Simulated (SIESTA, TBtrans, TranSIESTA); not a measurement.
# Transport through 1,5-pentanediamine between two Au chains, part 5 of 5

The experiment to be met: break-junction conductances of alkanediamines with 2 to 8 carbon atoms on gold decay with β = 0.91 ± 0.03 per methylene group (Single-molecule circuits with well-defined molecular conductance (2006), arXiv cond-mat/0603281). Wanted: T(E) and the current-voltage curve of 1,5-pentanediamine between two Au chains. The current runs along the third cell vector; the first and last atoms are layers of the leads.

SIESTA 5.4.2, TranSIESTA 5.4.2 and TBtrans 5.4.2; PBE, numerical atomic orbitals (DZP), PseudoDojo norm-conserving files converted to PSML; Green functions with half-infinite leads (the session's first sound run).

So far. Step 15 (Transmission and current under bias, case bias …): The current is -0.812 nA for both spins, so I/V is 1.7e-5 G0. TBtrans prints one spin, half of that.

### 16. The open system under bias, case bias reversed, bias -0.9 V

This step: PBE, numerical atomic orbitals (DZP), PseudoDojo norm-conserving files converted to PSML; open system by non-equilibrium Green functions (TranSIESTA 5.4.2).

The bias moves on to -0.9 V from the last converged density.

Contents of DEV.fdf:

```
SystemLabel DEV
NumberOfAtoms 31
NumberOfSpecies 4
%block ChemicalSpeciesLabel
  1 79 Au
  2 7 N
  3 1 H
  4 6 C
%endblock ChemicalSpeciesLabel
LatticeConstant 1.0 Ang
%block LatticeVectors
  12.160075 0.000000 0.000000
  0.000000 10.490775 0.000000
  0.000000 0.000000 33.401805
%endblock LatticeVectors
AtomicCoordinatesFormat Ang
%block AtomicCoordinatesAndAtomicSpecies
  6.080037 5.245387 1.300000 1
  6.080037 5.245387 3.900000 1
  6.080037 5.245387 6.500000 1
  6.080037 5.245387 9.100000 1
  6.080037 5.245387 11.700000 1
  5.633902 4.728641 13.590512 2
  5.396603 3.737201 13.598647 3
  4.782231 5.220479 13.859626 3
  7.587269 4.454035 14.276833 3
  6.914059 6.059380 14.566836 3
  6.679093 4.989540 14.573938 4
  6.001036 3.481909 15.967857 3
  6.240575 4.552751 15.971406 4
  5.325998 5.087172 16.257825 3
  8.250242 4.292446 16.721582 3
  7.335055 4.826270 17.005340 4
  7.573795 5.896791 17.012591 3
  6.662239 3.317446 18.395500 3
  6.900232 4.388684 18.405715 4
  5.982055 4.920465 18.685862 3
  8.910075 4.128955 19.172144 3
  7.993153 4.667154 19.436298 4
  8.227890 5.736757 19.456652 3
  7.553736 4.252048 20.762875 2
  7.367246 3.250000 20.766009 3
  8.307824 4.403597 21.431700 3
  6.080037 5.245387 21.701805 1
  6.080037 5.245387 24.301805 1
  6.080037 5.245387 26.901805 1
  6.080037 5.245387 29.501805 1
  6.080037 5.245387 32.101805 1
%endblock AtomicCoordinatesAndAtomicSpecies
XC.Functional GGA
XC.Authors PBE
PAO.BasisSize DZP
PAO.EnergyShift 0.01 Ry
PAO.SplitNorm 0.15
Mesh.Cutoff 300 Ry
ElectronicTemperature 300 K
Spin non-polarized
MaxSCFIterations 120
SCF.MustConverge true
SCF.DM.Tolerance 0.002
SCF.H.Tolerance 0.03 eV
TS.SCF.DM.Tolerance 0.0001
TS.SCF.H.Tolerance 3.675e-04 Ry
SCF.Mixer.Method Pulay
SCF.Mixer.Weight 0.1
SCF.Mixer.History 4
WriteMullikenPop 1
%block kgrid.MonkhorstPack
  1 0 0 0.0
  0 1 0 0.0
  0 0 5 0.0
%endblock kgrid.MonkhorstPack
%block TS.Elecs
  Left
  Right
%endblock TS.Elecs
%block TS.Elec.Left
  HS ELEC.TSHS
  DM-init bulk
  chemical-potential Left
  semi-inf-direction -A3
  electrode-position 1
  bulk true
  Eta 0.0001 eV
  Out-of-core true
  tbt.Out-of-core false
%endblock TS.Elec.Left
%block TS.Elec.Right
  HS ELEC.TSHS
  DM-init bulk
  chemical-potential Right
  semi-inf-direction +A3
  electrode-position end -1
  bulk true
  Eta 0.0001 eV
  Out-of-core true
  tbt.Out-of-core false
%endblock TS.Elec.Right
%block TS.ChemPots
  Left
  Right
%endblock TS.ChemPots
%block TS.ChemPot.Left
  mu V/2
  contour.eq
    begin
      C-Left
      T-Left
    end
%endblock TS.ChemPot.Left
%block TS.Contour.C-Left
  part circle
  from -130.0 eV + V/2 to -10 kT + V/2
  points 40
  method g-legendre
%endblock TS.Contour.C-Left
%block TS.Contour.T-Left
  part tail
  from prev to inf
  points 10
  method g-fermi
%endblock TS.Contour.T-Left
%block TS.ChemPot.Right
  mu -V/2
  contour.eq
    begin
      C-Right
      T-Right
    end
%endblock TS.ChemPot.Right
%block TS.Contour.C-Right
  part circle
  from -130.0 eV - V/2 to -10 kT - V/2
  points 40
  method g-legendre
%endblock TS.Contour.C-Right
%block TS.Contour.T-Right
  part tail
  from prev to inf
  points 10
  method g-fermi
%endblock TS.Contour.T-Right
TS.Elecs.Neglect.Principal true
TS.Contours.Eq.Pole 2.5 eV
%block TS.Contours.nEq
  neq
%endblock TS.Contours.nEq
%block TS.Contour.nEq.neq
  part line
  from -|V|/2 - 5 kT to |V|/2 + 5 kT
  delta 0.02 eV
  method mid-rule
%endblock TS.Contour.nEq.neq
SaveElectrostaticPotential true
DM.UseSaveDM true
SolutionMethod transiesta
TS.Voltage -0.9 eV
TS.SCF.dQ.Converge false
TS.Contours.nEq.Eta 0.005 eV
```

Run with:

```sh
$ OMP_NUM_THREADS=1 mpirun -n 4 siesta DEV.fdf > reverse.scf-0.9.out
```

What it wrote:

```text
[...]
initatomlists: Number of atoms, orbitals, and projectors:     31   351   376
siesta: k-grid: Number of k-points = 3
ts: Voltage                                         =   -0.9000 Volts
Attempting to read DM, EDM from TSDE file... Succeeded...
InitMesh: MESH = 128 x 120 x 360 = 5529600
[...]
iscf     Eharris(eV)        E_KS(eV)     FreeEng(eV)     dDmax    Ef(eV) dHmax(eV)
[...]
ts-scf:    5   -49287.968655   -49287.966775   -49287.966775  0.001878 -4.994031  0.008416
ts-q:   119.306    56.557     0.418    56.557     0.443 -0.276E+00
[...]
ts-q:   119.306    56.557     0.418    56.557     0.443 -0.276E+00
ts-scf:    8   -49287.969874   -49287.969733   -49287.969733  0.000020 -4.994031  0.001146
[...]
SCF Convergence by DM+H criterion
max |DM_out - DM_in|         :     0.0000196887
max |H_out - H_in|      (eV) :     0.0011457535
     Q(TS) - Q(dev)          :    -0.2760029888
SCF cycle converged after 8 iterations
Total charge                  [Q]  :    233.72400
Excess charge                [dQ]  : -2.76003E-01
siesta:         Total =  -41895.451486
siesta:         Fermi =      -4.994031
dhscf: Vacuum level (max, mean) =    0.524841   -0.720114 eV
Job completed
```

Run time: 14 s. Hardware: 4 MPI ranks of Arm Neoverse V2, shared host; peak memory 1.4 GiB.

Electrostatic, mean over the points within 1.5 Å of the atoms' projections. The potential energy less that at 0 V, bias -0.9 V by z:

```tsv
z (Å)	potential energy less that at 0 V, bias -0.9 V (eV)
0	-0.450
2	-0.430
4	-0.411
6	-0.396
8	-0.391
10	-0.384
12	-0.298
14	-0.174
16	-0.0345
18	0.101
20	0.247
22	0.356
24	0.386
26	0.399
28	0.405
30	0.420
32	0.438
```

The open region is not held to a fixed charge; it ends 0.28 electron under neutrality, which is much: levels can be shifted.

### 17. Transmission and current under bias, case bias reversed, bias -0.9 V

This step: PBE, numerical atomic orbitals (DZP), PseudoDojo norm-conserving files converted to PSML; open system by non-equilibrium Green functions (TBtrans 5.4.2).

Contents of TBT.fdf:

```
TS.Voltage -0.9 eV
%block TBT.k
  1 0 0 0.0
  0 1 0 0.0
  0 0 1 0.0
%endblock TBT.k
%block TBT.Contour.line
  from -2.0125 eV to 2.0125 eV
  delta 0.025 eV
  method mid-rule
%endblock TBT.Contour.line
TBT.T.Bulk true
TBT.DOS.Gf true
TBT.T.Eig 3
TBT.Elecs.Eta 0.0001 eV
TBT.DOS.A true
TBT.Current.Orb true
%include DEV.fdf
```

Run with:

```sh
$ OMP_NUM_THREADS=1 mpirun -n 4 tbtrans TBT.fdf > reverse.tbt-0.9.out
```

What it wrote:

```text
[set-up: chosen lines alone; mixer, timer, moment and ruler lines and repeats of a warning are left out throughout]
                           *  WELCOME TO TBtrans  *
reinit: Reading from file TBT.fdf
reinit: System Label: DEV
tbt: Number of transport k-points = 1
tbt: Electronic temperature (reference)             =  300.0000 K
tbt: Voltage                                        =   -0.9000 Volts
tbt:           >> Electrodes <<
tbt: >> Left
tbt:   Chemical shift                               =   -0.450000 eV
tbt:   Electronic temperature                       =  300.000000 K
[...]
tbt:   Electronic temperature                       =  300.000000 K
tbt:   Electrode self-energy imaginary Eta          =  0.1000E-03 eV
ts:              >> TBtrans contour <<
 Left principal cell is perfect!
 Right principal cell is perfect!
Region (25): [A]-device
  [ 4 -- 28 ]
  [ 1 -- 3 ]
  [ 4 -- 5 ]
  [ 29 -- 31 ]
  [ 26 -- 28 ]
Region (5): [TRI] device region
tbt: [memory] sum of electrode and sparse: 2.042 MB
tbt: Estimated file size of DEV.TBT.nc: 20.650 MB
[...]
Currents (ensure entire Fermi function window):
Left -> Right, V [V] / I [A]: -.900000     V / -.649513E-09 A
Left -> Right, V [V] / P [W]: -.900000     V / -.307873E-09 W
```

The job ended after 1.8 s (4 MPI ranks; peak memory 0.25 GiB).

One spin; bias -0.9 V. Transmission against energy, zero at the mean Fermi level:

```tsv
energy (eV)	transmission
-2.000	4.1e-4
-1.900	3.6e-4
-1.800	3.1e-4
-1.700	2.7e-4
-1.600	2.4e-4
-1.500	2.2e-4
-1.400	2.1e-4
-1.300	1.7e-4
-1.200	1.3e-4
-1.100	1.1e-4
-1.000	8.6e-5
-0.900	7.0e-5
-0.800	5.9e-5
-0.750	9.0e-5
-0.700	3.8e-5
-0.600	2.1e-5
-0.500	2.7e-5
-0.400	2.0e-5
-0.300	1.7e-5
-0.200	1.6e-5
-0.100	1.5e-5
0.000	1.6e-5
0.100	1.7e-5
0.200	1.9e-5
0.300	2.2e-5
0.400	2.5e-5
0.500	2.7e-5
0.600	2.7e-5
0.700	2.6e-5
0.800	2.4e-5
0.900	2.1e-5
1.000	1.8e-5
1.100	1.5e-5
1.200	1.2e-5
1.300	8.6e-6
1.400	6.0e-6
1.500	3.8e-6
1.600	2.0e-6
1.700	7.2e-7
1.800	6.1e-8
1.900	1.6e-7
2.000	1.2e-6
```

The current is -1.30 nA for both spins, so I/V is 1.9e-5 G0. TBtrans prints one spin, half of that.

### 18. Side by side

The series side by side:

```tsv
bias (V)	current (A, both spins)
-0.9	-1.30e-9
-0.6	-8.12e-10
-0.3	-4.11e-10
0.3	3.58e-10
0.6	5.99e-10
0.9	7.31e-10
1.2	8.22e-10
```

The runs together. The transmission by energy, zero at the mean Fermi level:

```tsv
energy (eV)	-0.9	-0.6	-0.3	0.6	0.9	1.2
-2.000	4.1e-4	3.8e-4	5.3e-4	5.1e-4	3.5e-4	2.8e-4
-1.975	3.9e-4	3.5e-4	4.2e-4	5.8e-4	3.3e-4	2.6e-4
-1.800	3.1e-4	2.5e-4	1.9e-4	3.9e-4	3.1e-4	1.8e-4
-1.600	2.4e-4	1.8e-4	1.4e-4	7.5e-5	8.1e-5	1.4e-4
-1.400	2.1e-4	1.4e-4	1.0e-4	3.5e-5	4.3e-5	4.1e-5
-1.200	1.3e-4	1.1e-4	8.2e-5	3.7e-5	3.0e-5	2.4e-5
-1.000	8.6e-5	7.0e-5	4.8e-5	2.6e-5	2.1e-5	1.8e-5
-0.875	6.6e-5	3.6e-5	4.3e-5	2.2e-5	1.8e-5	1.5e-5
-0.800	5.9e-5	3.6e-5	3.6e-5	2.0e-5	1.6e-5	1.4e-5
-0.750	9.0e-5	2.4e-5	3.2e-5	1.9e-5	1.5e-5	1.3e-5
-0.600	2.1e-5	2.8e-5	2.3e-5	1.5e-5	1.5e-5	1.3e-5
-0.400	2.0e-5	1.8e-5	1.6e-5	1.3e-5	1.4e-5	1.5e-5
-0.200	1.6e-5	1.4e-5	1.4e-5	1.5e-5	1.4e-5	1.3e-5
0.000	1.6e-5	1.6e-5	1.7e-5	1.4e-5	1.2e-5	9.6e-6
0.200	1.9e-5	2.1e-5	2.4e-5	1.0e-5	7.9e-6	6.2e-6
0.400	2.5e-5	2.6e-5	2.3e-5	8.9e-6	4.1e-6	2.8e-6
0.600	2.7e-5	2.3e-5	1.9e-5	5.1e-6	2.1e-6	2.0e-7
0.800	2.4e-5	1.8e-5	1.3e-5	1.9e-6	3.4e-7	8.4e-8
1.000	1.8e-5	1.2e-5	7.3e-6	1.7e-7	1.6e-7	1.6e-6
1.200	1.2e-5	6.6e-6	3.1e-6	4.3e-7	2.3e-6	5.9e-6
1.400	6.0e-6	2.5e-6	5.3e-7	3.4e-6	7.7e-6	1.4e-5
1.600	2.0e-6	2.4e-7	1.8e-7	1.1e-5	1.8e-5	2.9e-5
1.800	6.1e-8	5.7e-7	3.1e-6	2.4e-5	3.7e-5	5.4e-5
2.000	1.2e-6	4.9e-6	1.1e-5	4.9e-5	7.0e-5	9.6e-5
```

### 19. The I-V curve, case bias reversed

This step: PBE, numerical atomic orbitals (DZP), PseudoDojo norm-conserving files converted to PSML; open system by non-equilibrium Green functions (SIESTA post-processed).

Current through one cell, both spins against bias:

```tsv
bias (V)	self-consistent (nA)	from the zero-bias transmission (nA)
0.000	0	0
-0.300	-0.411	-0.419
-0.600	-0.812	-0.823
-0.900	-1.30	-1.22
```

### 20. Summary of results

```
conductance, first run           : 1.8e-5 G₀
current at 1.2 V, first run      : 0.822 nA
current at -0.9 V, bias reversed : -1.30 nA
```

What this shows: The junction conducts 1.8e-5 G0 at zero bias and carries 0.822 nA at 1.2 V. At ±0.9 V the two polarities differ by a factor of 1.78. The junction passes 0.0010 % of what the lead's channels allow (their thermal mean is 1.78), which is tunnelling. At 1.2 V the self-consistent current is 0.51 times what the zero-bias transmission gives. The geometry stands as built, unrelaxed; at zero bias the first case bears forces up to 2.5 eV/Å on atoms away from the electrode layers. The open region's charge is off by over 0.1 electron in 6 of the runs shown, so levels there can be shifted. Semilocal functionals misplace molecular levels, as a rule towards the Fermi level. A band edge of the lead lies within 0.04 eV of the Fermi level in the case first run, so small shifts move those values. The leads are evenly spaced chains of single atoms, an idealisation: real ones can dimerise or buckle, and some carry moments. Spin-orbit coupling is left out. Of the session's 22 records, 5 are not shown: repeated electrode runs and relaxations, cycles of the same form as earlier ones, some side tests of settings, or summaries that rest on unsound runs.

[Logs are printed without paths, hosts, clocks, repeated set-up lines and the standing remarks that a program may print on its own settings, such as how far it seeks lower states.]

[Hosts, paths, dates, database ids (printed as entryN), source tags and the programs' standing remarks are cut or masked in the printed files.]

[The hand estimate by Mott's formula is printed only where it lies within 25 % of the full integral.]
